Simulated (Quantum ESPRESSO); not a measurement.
**GaP (F-43m): cell and dielectric tensors by ph.x**

Aim: the relaxed cell of GaP (F-43m) and its electronic and static dielectric tensors, which screen a charged defect from its periodic copies.

Program: Quantum ESPRESSO 7.5. Level of theory: Quantum ESPRESSO plane-wave DFT, PBEsol, GBRV 1.5 PBEsol potentials. Results are calculated unless marked as measured.

The experiments to compare with:

“Temperature dependence of the optical phonon reflection band in GaP” (2021, arxiv:2105.06662) quotes from earlier work for GaP, zinc blende (literature value (Refs. 34, 36)): static dielectric constant (static dielectric constant (paper prints symbol eps_inf but compares …) 11.147 [Literature value printed with the symbol eps_inf, but compared with the static constant …].

This is a report of a sequence of runs, with most program output left out.

## Step 1: Starting point

Symmetry: F-43m, No. 216, cubic system. Conventional cell: a = 5.452 Å, b = 5.452 Å, c = 5.452 Å, α = 90.00°, β = 90.00°, γ = 90.00°. Nearest to Ga lie 4 P at 2.36 Å. Nearest to P lie 4 Ga at 2.36 Å. Farther neighbours are not listed.

## Step 2: Relaxing cell and atoms

Linear response needs a structure at rest, so cell and atoms are relaxed first, and a last SCF run takes the basis of the final cell.

pw.in

```
&CONTROL
  calculation = 'vc-relax'
  prefix = 'pwscf'
  outdir = './tmp'
  pseudo_dir = './pseudo'
  tprnfor = .true.
  tstress = .true.
  disk_io = 'low'
  nstep = 70
  forc_conv_thr = 0.00019
  etot_conv_thr = 0.0001
/
&SYSTEM
  ibrav = 0
  A = 3.85488101
  nat = 2
  ntyp = 2
  ecutwfc = 40
  ecutrho = 324
  nbnd = 16
  occupations = 'fixed'
/
&ELECTRONS
  conv_thr = 2d-09
  electron_maxstep = 100
  mixing_beta = 0.5
/
&IONS
  ion_dynamics = 'bfgs'
/
&CELL
  press_conv_thr = 0.3
/
ATOMIC_SPECIES
Ga    69.7230 ga_pbesol_v1.4.uspp.F.UPF
P     30.9738 p_pbesol_v1.5.uspp.F.UPF
CELL_PARAMETERS alat
   0.0000000000    0.7071067805    0.7071067805
   0.7071067805    0.0000000000    0.7071067805
   0.7071067805    0.7071067805    0.0000000000
ATOMIC_POSITIONS alat
Ga     0.0000000000    0.0000000000    0.0000000000
P      1.0606601707    1.0606601707    1.0606601707
K_POINTS automatic
8 8 8 0 0 0
```

Command:

```sh
OMP_NUM_THREADS=1 mpirun -n 4 pw.x -nk 4 -in pw.in > pw.out
```

Run time: 16 s. Hardware: 4 MPI ranks of Arm Neoverse V1, shared host; peak memory 0.33 GiB; 62 s of CPU time.

The volume goes from 40.51 to 40.00 Å³, a change of -1.2 %.

## Step 3: Response to a field and to displacements

After an SCF run on the relaxed cell, ph.x solves the response to a uniform field (electronic tensor, Born charges) and to each displacement at the zone centre; dynmat.x imposes the sum rule and adds the polar modes' share, which gives the static tensor.

pw.in

```
&CONTROL
  calculation = 'scf'
  prefix = 'pwscf'
  outdir = './tmp'
  pseudo_dir = './pseudo'
  tprnfor = .true.
  disk_io = 'low'
/
&SYSTEM
  ibrav = 0
  A = 3.83883765
  nat = 2
  ntyp = 2
  ecutwfc = 40
  ecutrho = 324
  nbnd = 16
  occupations = 'fixed'
/
&ELECTRONS
  conv_thr = 2d-09
  electron_maxstep = 100
  mixing_beta = 0.5
/
ATOMIC_SPECIES
Ga    69.7230 ga_pbesol_v1.4.uspp.F.UPF
P     30.9738 p_pbesol_v1.5.uspp.F.UPF
CELL_PARAMETERS alat
   0.0000000000    0.7071067814    0.7071067814
   0.7071067814    0.0000000000    0.7071067814
   0.7071067814    0.7071067814    0.0000000000
ATOMIC_POSITIONS alat
Ga     0.0000000000    0.0000000000    0.0000000000
P      1.0606601721    1.0606601721    1.0606601721
K_POINTS automatic
8 8 8 0 0 0
```

ph.in

```
dielectric tensors
&INPUTPH
  prefix = 'pwscf'
  outdir = './tmp'
  tr2_ph = 1d-15
  epsil = .true.
  trans = .true.
  fildyn = 'dyn'
  alpha_mix(1) = 0.5
/
0.0 0.0 0.0
```

dynmat.in

```
&INPUT
  fildyn = 'dyn'
  asr = 'crystal'
  lperm = .true.
/
```

Command:

```sh
OMP_NUM_THREADS=1 mpirun -n 4 pw.x -nk 4 -in pw.in > pw.out
OMP_NUM_THREADS=1 mpirun -n 4 ph.x -nk 4 -in ph.in > ph.out
OMP_NUM_THREADS=1 dynmat.x -in dynmat.in > dynmat.out
```

Elapsed: 1.7 min, on 4 MPI ranks; peak memory 0.45 GiB; 6.9 min of CPU time.

dynmat.x ends with

```
# mode   [cm-1]    [THz]      IR
    1      0.00    0.0000    0.0000
    2      0.00    0.0000    0.0000
    3      0.00    0.0000    0.0000
    4    359.43   10.7754    5.0326
    5    359.43   10.7754    5.0326
    6    359.43   10.7754    5.0326

Electronic dielectric permittivity tensor (relative, adimensional)
        11.480113   -0.000000    0.000000
        -0.000000   11.480113   -0.000000
        -0.000000   -0.000000   11.480113

 ... with zone-center polar mode contributions
        13.557122    0.000000    0.000000
         0.000000   13.557122    0.000000
         0.000000    0.000000   13.557122
```

Electronic dielectric tensor:

```
11.48  0.00  0.00
 0.00 11.48  0.00
 0.00  0.00 11.48
```

Static dielectric tensor:

```
13.56  0.00  0.00
 0.00 13.56  0.00
 0.00  0.00 13.56
```

Optical modes at the zone centre without the long-range field (cm⁻¹): 359, 359, 359.

## Step 4: What came out

```yaml
electronic_dielectric_constant_mean: 11.48
static_dielectric_constant_mean: 13.56
lowest_optical_mode: 359 cm⁻¹
highest_optical_mode_without_the_long_range_field: 359 cm⁻¹
```

The electrons alone screen by 11.48 on average and the ions raise this to 13.56, so the ions give 15 % of the static constant. All optical modes are real, so the cell is stable against zone-centre distortions; other wavevectors weren't tested. A semilocal functional tends to give too large an electronic constant, the mesh wasn't converged for it, and all is harmonic and at 0 K.

Computed beside measured:

```
                                       quantity  measured  PBEsol GBRV, Quantum ESPRESSO
static dielectric constant (mean of the tensor)    11.147                13.56 (+21.6 %)
```

Measured values from arxiv:2105.06662 (2021).

**Verdict.** The static dielectric constant is off by +21.6 %: fair agreement. The grades are ours: good and fair within 10 and 25 % for the static dielectric constant. Zero-point motion and thermal motion are not in the computed static dielectric constant.

[Logs are printed without paths, hosts, clocks, repeated set-up lines and the standing remarks that a program may print on its own settings, such as how far it seeks lower states.]

[Hosts, paths, dates, database ids (printed as entryN), source tags and the programs' standing remarks are cut or masked in the printed files.]
